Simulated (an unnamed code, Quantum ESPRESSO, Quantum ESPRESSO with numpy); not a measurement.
# Quantum ESPRESSO and the unnamed code on the carriers of SrO, part 3 of 5

Wanted: the same band-edge quantities of SrO from two programs at one cell.

Quantum ESPRESSO 7.5 and the unnamed code; DFT LDA, scalar-relativistic, plane waves, PseudoDojo norm-conserving pseudopotentials.

So far. Step 2 (Ground state, Quantum ESPRESSO): At this level the gap is 2.65 eV on the k-mesh of the self-consistent run, which can miss the band edges. Step 4 (Effective masses, Quantum ESPRESSO): The refined gap is 2.654 eV, within a few meV of the value on the ground-state mesh.

### Step 5. Transport from the interpolated bands, Quantum ESPRESSO

Boltzmann transport with one relaxation time: doping only moves the chemical potential, and τ drops out of the Seebeck and Hall coefficients.

This step: DFT LDA, scalar-relativistic, plane waves, PseudoDojo norm-conserving pseudopotentials (Quantum ESPRESSO with numpy post-processing).

This step gave:

```yaml
hole_density_of_states_mass_at_300_k: 2.39 m_e, all valleys
electron_density_of_states_mass_at_300_k: 0.401 m_e, all valleys; rough where light
gap_used: 2.654 eV
```

Mean of the diagonal. The Seebeck coefficient by n-type doping:

```
n-type doping (cm^-3)  300 K (μV/K)  600 K (μV/K)  900 K (μV/K)
               1.0e17          -573          -664          -718
               1.0e18          -376          -466          -519
               3.0e18          -284          -372          -425
               1.0e19          -188          -271          -323
               3.0e19          -113          -185          -233
               1.0e20         -55.6          -105          -144
               3.0e20         -28.6         -56.4           -83
               1.0e21         -13.6         -29.5         -49.5
```

Mean of the diagonal. The Seebeck coefficient by p-type doping:

```
p-type doping (cm^-3)  300 K (μV/K)  600 K (μV/K)  900 K (μV/K)
               1.0e17           851           974          1057
               1.0e18           652           775           859
               3.0e18           558           681           764
               1.0e19           455           577           661
               3.0e19           363           483           566
               1.0e20           266           381           463
               3.0e20           184           292           371
               1.0e21           110           204           275
```

Settings: bands on 18×18×12 points, 1662 star functions (5 a point), sums on 105×105×72; no shift of the gap.

The thermal density-of-states mass of electrons, 0.40 mₑ, agrees with 0.39 mₑ from the curvature and the valley count.

### Step 6. Deformation potentials, Quantum ESPRESSO

Levels of different cells share no zero. Differences between bands need none; single edges are taken against the potential at the nuclei and a deep semicore band.

This step gave:

```
modulus for uniform scaling (Voigt)     : 84.2 GPa
conduction volume potential             : 0.898 eV, from the deepest semicore band
valence volume potential                : 3.871 eV, from the deepest semicore band
longitudinal constants                  : 108.6, 108.6, 185.6 GPa, along x, y and z of the run's Cartesian frame, ions relaxed
effective acoustic potentials           : 1.46, 3.81 eV, electrons and holes, as the scattering model takes them: the volume part, with a shear part where a uniaxial potential or b and d were obtained; below cubic symmetry the r.m.s. over the strain directions that were run, each counted once
bulk modulus                            : 83.7 GPa
volume deformation potential of the gap : -2.973 eV, dE_gap/dlnV
pressure coefficient of the gap         : 39.2 meV/GPa
```

Central differences at +-0.01; hydro per unit volume strain; mean over a degenerate set; potential at the nuclei: smooth potential under a Gaussian of 0.2 Å, mean over atoms; neither reference gives absolute potentials. Deformation, by row:

```
strain        band  point  kx (Å⁻¹)  ky (Å⁻¹)  kz (Å⁻¹)  dE/d(strain), from the electrostatic potential at the nuclei (eV)  the same from the deepest semicore band (eV)  lowest branch less the mean (eV)  highest branch less the mean (eV)
 hydro  conduction      Γ         0         0         0                                                             -0.005                                         0.898                                 -                                  -
 hydro     valence      Γ         0         0         0                                                              2.968                                         3.871                                 -                                  -
    xx  conduction      Γ         0         0         0                                                             -0.694                                         0.332                                 -                                  -
    xx     valence      Γ         0         0         0                                                               4.26                                         5.286                                 -                                  -
    zz  conduction      Γ         0         0         0                                                              1.371                                         2.035                                 -                                  -
    zz     valence      Γ         0         0         0                                                              0.374                                         1.038                                 -                                  -
```

One per cent more volume, by uniform scaling, moves the gap of 2.65 eV by -30 meV.

### Step 7. Zone-centre phonons and dielectric response, Quantum ESPRESSO

Polar scattering is set by the two dielectric constants and the longitudinal optical modes, which linear response at the zone centre gives.

This step: DFT LDA, scalar-relativistic, plane waves, PseudoDojo norm-conserving pseudopotentials (Quantum ESPRESSO 7.5).

The input, ph.in:

```
phonons
 &inputph
    prefix='x',
    outdir='./tmp',
    fildyn='g.dyn',
    tr2_ph=1.0d-16,
    epsil=.true.,
 /
0.000000000 0.000000000 0.000000000
```

The input, scf.in:

```
 &control
    calculation='scf',
    prefix='x',
    outdir='./tmp',
    pseudo_dir='./pseudo',
    tprnfor=.true.,
    tstress=.true.,
 /
 &system
    ibrav=0,
    nat=4,
    ntyp=2,
    ecutwfc=84.0,
    occupations='fixed',
    nbnd=18,
 /
 &electrons
    conv_thr=1.0d-12,
    mixing_beta=0.7,
    electron_maxstep=100,
 /
ATOMIC_SPECIES
 Sr     87.6200  Sr.upf
 O      15.9990  O.upf
CELL_PARAMETERS angstrom
     4.186757247    0.000000000    0.000000000
    -2.093378623    3.625838136    0.000000000
     0.000000000    0.000000000    5.046337504
ATOMIC_POSITIONS crystal
 Sr     0.333333333   0.666666667   0.937500000
 Sr     0.666666667   0.333333333   0.437500000
 O      0.333333333   0.666666667   0.437500000
 O      0.666666667   0.333333333   0.937500000
K_POINTS automatic
 6 6 6 0 0 0
```

The run is started by

```sh
$ OMP_NUM_THREADS=1 mpirun -n 4 ph.x -nk 4 -in ph.in > ph.out
```

Log:

```text
[banner, memory and clock lines left out]
Program PHONON v.7.5

     ./tmp/x.save/

     IMPORTANT: XC functional enforced from input :
     Exchange-correlation= PW
                           (   1   4   0   0   0   0   0)
     Any further DFT definition will be discarded
     Please, verify this is what you really want

     G-vector sticks info

     Reading collected, re-writing distributed wavefunctions in ./tmp/

     Number and degeneracy of irreps per q-point
       N         xq(1)         xq(2)         xq(3)   N irreps
       1   0.000000000   0.000000000   0.000000000       8
        1   1   1   1   2   2   2   2

     Calculation of q =    0.0000000   0.0000000   0.0000000

     phonons

     bravais-lattice index     =            0
     lattice parameter (alat)  =       7.9118  a.u.
     unit-cell volume          =     516.9626 (a.u.)^3
     number of atoms/cell      =            4
     number of atomic types    =            2
     kinetic-energy cut-off    =      84.0000  Ry
     charge density cut-off    =     336.0000  Ry
     convergence threshold     =      1.0E-16
     beta                      =       0.7000
     number of iterations used =            4
     Exchange-correlation= PW
                           (   1   4   0   0   0   0   0)

     celldm(1)=    7.91182  celldm(2)=    0.00000  celldm(3)=    0.00000
     celldm(4)=    0.00000  celldm(5)=    0.00000  celldm(6)=    0.00000

     crystal axes: (cart. coord. in units of alat)
               a(1) = (  1.0000  0.0000  0.0000 )
               a(2) = ( -0.5000  0.8660  0.0000 )
               a(3) = (  0.0000  0.0000  1.2053 )

     reciprocal axes: (cart. coord. in units 2 pi/alat)
               b(1) = (  1.0000  0.5774 -0.0000 )
               b(2) = (  0.0000  1.1547  0.0000 )
               b(3) = (  0.0000 -0.0000  0.8297 )

     Atoms inside the unit cell:

     Cartesian axes

     site n.  atom      mass           positions (alat units)
        1  Sr     87.6200   tau(    1) = (   -0.00000    0.57735    1.12998  )
        2  Sr     87.6200   tau(    2) = (    0.50000    0.28868    0.52732  )
        3  O      15.9990   tau(    3) = (   -0.00000    0.57735    0.52732  )
        4  O      15.9990   tau(    4) = (    0.50000    0.28868    1.12998  )

     Computing dynamical matrix for
                    q = (   0.0000000   0.0000000   0.0000000 )

     13 Sym.Ops. (with q -> -q+G )

     G cutoff =  532.7615  (  53707 G-vectors)     FFT grid: ( 48, 48, 60)
     number of k points=    28
                       cart. coord. in units 2pi/alat
        k(    1) = (   0.0000000   0.0000000   0.0000000), wk =   0.0092593
        k(    2) = (   0.0000000   0.0000000   0.1382771), wk =   0.0185185
        k(    3) = (   0.0000000   0.0000000   0.2765542), wk =   0.0185185
        k(    4) = (   0.0000000   0.0000000  -0.4148313), wk =   0.0092593
        k(    5) = (   0.0000000   0.1924501   0.0000000), wk =   0.0555556
        k(    6) = (   0.0000000   0.1924501   0.1382771), wk =   0.1111111
        k(    7) = (   0.0000000   0.1924501   0.2765542), wk =   0.1111111
        k(    8) = (   0.0000000   0.1924501  -0.4148313), wk =   0.0555556
        k(    9) = (   0.0000000   0.3849002   0.0000000), wk =   0.0555556
        k(   10) = (   0.0000000   0.3849002   0.1382771), wk =   0.1111111
        k(   11) = (   0.0000000   0.3849002   0.2765542), wk =   0.1111111
        k(   12) = (   0.0000000   0.3849002  -0.4148313), wk =   0.0555556
        k(   13) = (   0.0000000  -0.5773503   0.0000000), wk =   0.0277778
        k(   14) = (   0.0000000  -0.5773503   0.1382771), wk =   0.0555556
        k(   15) = (   0.0000000  -0.5773503   0.2765542), wk =   0.0555556
        k(   16) = (   0.0000000  -0.5773503  -0.4148313), wk =   0.0277778
[...]
k(   21) = (   0.1666667   0.4811252   0.0000000), wk =   0.1111111
        k(   22) = (   0.1666667   0.4811252   0.1382771), wk =   0.2222222
        k(   23) = (   0.1666667   0.4811252   0.2765542), wk =   0.2222222
        k(   24) = (   0.1666667   0.4811252  -0.4148313), wk =   0.1111111
        k(   25) = (   0.3333333   0.5773503   0.0000000), wk =   0.0185185
        k(   26) = (   0.3333333   0.5773503   0.1382771), wk =   0.0370370
        k(   27) = (   0.3333333   0.5773503   0.2765542), wk =   0.0370370
        k(   28) = (   0.3333333   0.5773503  -0.4148313), wk =   0.0185185

     PseudoPot. # 1 for Sr read from file:
     ./pseudo/Sr.upf
     Pseudo is Norm-conserving + core correction, Zval = 10.0
     Using radial grid of 1812 points,  6 beta functions with:
                l(1) =   0
                l(2) =   0
                l(3) =   1
                l(4) =   1
                l(5) =   2
                l(6) =   2

     PseudoPot. # 2 for O  read from file:
     ./pseudo/O.upf
     Pseudo is Norm-conserving + core correction, Zval =  6.0
     Using radial grid of  926 points,  5 beta functions with:
                l(1) =   0
                l(2) =   0
                l(3) =   1
                l(4) =   1
                l(5) =   2

     Mode symmetry, C_6v (6mm)  point group:

     Electric field:
     Dielectric constant
     Born effective charges as d Force / d E

     Atomic displacements:
     There are    8 irreducible representations

     Representation     1      1 modes -  To be done

     Representation     2      1 modes -  To be done

     Representation     3      1 modes -  To be done

     Representation     4      1 modes -  To be done

     Representation     5      2 modes -  To be done

     Representation     6      2 modes -  To be done

     Representation     7      2 modes -  To be done

     Representation     8      2 modes -  To be done

     Alpha used in Ewald sum =   2.8000

     Electric Fields Calculation

      thresh= 1.000E-02 alpha_mix =  0.700 |ddv_scf|^2 =  5.678E-08

      thresh= 2.383E-05 alpha_mix =  0.700 |ddv_scf|^2 =  2.401E-09

      thresh= 4.900E-06 alpha_mix =  0.700 |ddv_scf|^2 =  6.750E-11

      thresh= 8.216E-07 alpha_mix =  0.700 |ddv_scf|^2 =  2.464E-12

      thresh= 1.570E-07 alpha_mix =  0.700 |ddv_scf|^2 =  6.176E-14

      thresh= 2.485E-08 alpha_mix =  0.700 |ddv_scf|^2 =  8.528E-16

      thresh= 2.920E-09 alpha_mix =  0.700 |ddv_scf|^2 =  6.051E-17

     End of electric fields calculation

          Dielectric constant in cartesian axis

          (       3.409572013      -0.000000000       0.000000000 )
          (      -0.000000000       3.409572012       0.000000000 )
          (       0.000000000       0.000000000       3.456167974 )

          Effective charges (d Force / dE) in cartesian axis without acoustic sum rule applied (asr)

           atom    1  Sr    Mean Z*:        2.22341
[...]
atom    4  O     Mean Z*:       -2.22371
      Ex  (       -2.11611        0.00000        0.00000 )
      Ey  (        0.00000       -2.11611        0.00000 )
      Ez  (        0.00000        0.00000       -2.43891 )

          Effective charges Sum: Mean:       -0.00060
             -0.00030        0.00000        0.00000
              0.00000       -0.00030       -0.00000
              0.00000        0.00000       -0.00122

          Effective charges (d Force / dE) in cartesian axis with asr applied:
           atom    1  Sr    Mean Z*:        2.22356
      E*x (        2.11604       -0.00000        0.00000 )
      E*y (       -0.00000        2.11604        0.00000 )
      E*z (        0.00000       -0.00000        2.43860 )
           atom    2  Sr    Mean Z*:        2.22356
      E*x (        2.11604       -0.00000        0.00000 )
      E*y (       -0.00000        2.11604        0.00000 )
      E*z (        0.00000        0.00000        2.43860 )
           atom    3  O     Mean Z*:       -2.22356
      E*x (       -2.11604        0.00000       -0.00000 )
      E*y (        0.00000       -2.11604       -0.00000 )
      E*z (        0.00000        0.00000       -2.43860 )
           atom    4  O     Mean Z*:       -2.22356
      E*x (       -2.11604        0.00000        0.00000 )
      E*y (        0.00000       -2.11604        0.00000 )
      E*z (        0.00000        0.00000       -2.43860 )

     Representation #   1 mode #   1

     Self-consistent Calculation

      thresh= 1.000E-02 alpha_mix =  0.700 |ddv_scf|^2 =  1.240E-06

      thresh= 1.114E-04 alpha_mix =  0.700 |ddv_scf|^2 =  3.076E-08

      thresh= 1.754E-05 alpha_mix =  0.700 |ddv_scf|^2 =  5.599E-10

      thresh= 2.366E-06 alpha_mix =  0.700 |ddv_scf|^2 =  1.419E-11

      thresh= 3.767E-07 alpha_mix =  0.700 |ddv_scf|^2 =  2.317E-13

      thresh= 4.814E-08 alpha_mix =  0.700 |ddv_scf|^2 =  4.523E-16

      thresh= 2.127E-09 alpha_mix =  0.700 |ddv_scf|^2 =  2.297E-17

     End of self-consistent calculation

     Convergence has been achieved

     Representation #   2 mode #   2

     Self-consistent Calculation

      thresh= 1.000E-02 alpha_mix =  0.700 |ddv_scf|^2 =  9.509E-07

      thresh= 9.752E-05 alpha_mix =  0.700 |ddv_scf|^2 =  6.327E-08

[...]
End of self-consistent calculation

     Convergence has been achieved

     Representation #   3 mode #   3

     Self-consistent Calculation

[...]
End of self-consistent calculation

     Convergence has been achieved

     Representation #   4 mode #   4

     Self-consistent Calculation

[...]
End of self-consistent calculation

     Convergence has been achieved

     Representation #   5 modes #   5   6

     Self-consistent Calculation

[...]
End of self-consistent calculation

     Convergence has been achieved

     Representation #   6 modes #   7   8

     Self-consistent Calculation

[...]
End of self-consistent calculation

     Convergence has been achieved

     Representation #   7 modes #   9  10

     Self-consistent Calculation

[...]
thresh= 1.548E-09 alpha_mix =  0.700 |ddv_scf|^2 =  7.047E-18

     End of self-consistent calculation

     Convergence has been achieved

     Representation #   8 modes #  11  12

     Self-consistent Calculation

      thresh= 1.000E-02 alpha_mix =  0.700 |ddv_scf|^2 =  5.547E-07

      thresh= 7.448E-05 alpha_mix =  0.700 |ddv_scf|^2 =  5.219E-08

      thresh= 2.285E-05 alpha_mix =  0.700 |ddv_scf|^2 =  4.779E-10

      thresh= 2.186E-06 alpha_mix =  0.700 |ddv_scf|^2 =  6.981E-12

      thresh= 2.642E-07 alpha_mix =  0.700 |ddv_scf|^2 =  4.507E-14

      thresh= 2.123E-08 alpha_mix =  0.700 |ddv_scf|^2 =  2.061E-16

      thresh= 1.436E-09 alpha_mix =  0.700 |ddv_scf|^2 =  7.636E-18

     End of self-consistent calculation

     Convergence has been achieved

     Number of q in the star =    1
     List of q in the star:
          1   0.000000000   0.000000000   0.000000000

          Dielectric constant in cartesian axis

          (       3.409572013      -0.000000000       0.000000000 )
          (      -0.000000000       3.409572012       0.000000000 )
          (       0.000000000       0.000000000       3.456167974 )

          Effective charges (d Force / dE) in cartesian axis without acoustic sum rule applied (asr)

           atom    1  Sr    Mean Z*:        2.22341
      Ex  (        2.11596        0.00000        0.00000 )
      Ey  (        0.00000        2.11596        0.00000 )
      Ez  (        0.00000       -0.00000        2.43830 )
           atom    2  Sr    Mean Z*:        2.22341
      Ex  (        2.11596        0.00000        0.00000 )
      Ey  (        0.00000        2.11596        0.00000 )
      Ez  (        0.00000        0.00000        2.43830 )
           atom    3  O     Mean Z*:       -2.22371
      Ex  (       -2.11611        0.00000       -0.00000 )
      Ey  (        0.00000       -2.11611       -0.00000 )
      Ez  (        0.00000        0.00000       -2.43891 )
           atom    4  O     Mean Z*:       -2.22371
      Ex  (       -2.11611        0.00000        0.00000 )
      Ey  (        0.00000       -2.11611        0.00000 )
      Ez  (        0.00000        0.00000       -2.43891 )

          Effective charges Sum: Mean:       -0.00060
             -0.00030        0.00000        0.00000
              0.00000       -0.00030       -0.00000
              0.00000        0.00000       -0.00122

          Effective charges (d Force / dE) in cartesian axis with asr applied:
           atom    1  Sr    Mean Z*:        2.22356
      E*x (        2.11604       -0.00000        0.00000 )
      E*y (       -0.00000        2.11604        0.00000 )
      E*z (        0.00000       -0.00000        2.43860 )
           atom    2  Sr    Mean Z*:        2.22356
      E*x (        2.11604       -0.00000        0.00000 )
      E*y (       -0.00000        2.11604        0.00000 )
      E*z (        0.00000        0.00000        2.43860 )
           atom    3  O     Mean Z*:       -2.22356
      E*x (       -2.11604        0.00000       -0.00000 )
      E*y (        0.00000       -2.11604       -0.00000 )
      E*z (        0.00000        0.00000       -2.43860 )
           atom    4  O     Mean Z*:       -2.22356
      E*x (       -2.11604        0.00000        0.00000 )
      E*y (        0.00000       -2.11604        0.00000 )
      E*z (        0.00000        0.00000       -2.43860 )

     Diagonalizing the dynamical matrix

     q = (    0.000000000   0.000000000   0.000000000 )

 **************************************************************************
     freq (    1) =      -0.062156 [THz] =      -2.073301 [cm-1]
     freq (    2) =      -0.062156 [THz] =      -2.073301 [cm-1]
     freq (    3) =       0.091519 [THz] =       3.052729 [cm-1]
     freq (    4) =       3.753067 [THz] =     125.188855 [cm-1]
     freq (    5) =       3.753067 [THz] =     125.188855 [cm-1]
     freq (    6) =       5.912362 [THz] =     197.215177 [cm-1]
     freq (    7) =       6.710337 [THz] =     223.832739 [cm-1]
     freq (    8) =       8.843336 [THz] =     294.981927 [cm-1]
     freq (    9) =       9.926593 [THz] =     331.115499 [cm-1]
     freq (   10) =       9.926593 [THz] =     331.115499 [cm-1]
     freq (   11) =      10.024228 [THz] =     334.372261 [cm-1]
     freq (   12) =      10.024228 [THz] =     334.372261 [cm-1]
 **************************************************************************

     Mode symmetry, C_6v (6mm)  point group:

     freq (   1-   2) =         -2.1  [cm-1]   --> E_1             I+R
     freq (   3-   3) =          3.1  [cm-1]   --> A_1             I+R
     freq (   4-   5) =        125.2  [cm-1]   --> E_2             R
     freq (   6-   6) =        197.2  [cm-1]   --> B_1
     freq (   7-   7) =        223.8  [cm-1]   --> A_1             I+R
     freq (   8-   8) =        295.0  [cm-1]   --> B_1
     freq (   9-  10) =        331.1  [cm-1]   --> E_2             R
     freq (  11-  12) =        334.4  [cm-1]   --> E_1             I+R
```

ε∞:

```
3.41 0.00 0.00
0.00 3.41 0.00
0.00 0.00 3.46
```

Born charge (rows field, columns displacement), before the sum rule (e), principal values of the symmetric part by kind of site:

```
atom  atoms with these values    low  middle   high   mean
 Sr1                        2   2.12    2.12   2.44   2.22
  O3                        2  -2.44   -2.12  -2.12  -2.22
```

In full for O3:

```
-2.12  0.00  0.00
 0.00 -2.12  0.00
 0.00  0.00 -2.44
```

(Part 3 of 5 ends here.)

[Launcher and loader lines and one remark on files are left out of these logs.]

[Logs are printed without paths, hosts, clocks, repeated set-up lines and the standing remarks that a program may print on its own settings, such as how far it seeks lower states.]

[Hosts, paths, dates, database ids (printed as entryN), source tags and the programs' standing remarks are cut or masked in the printed files.]
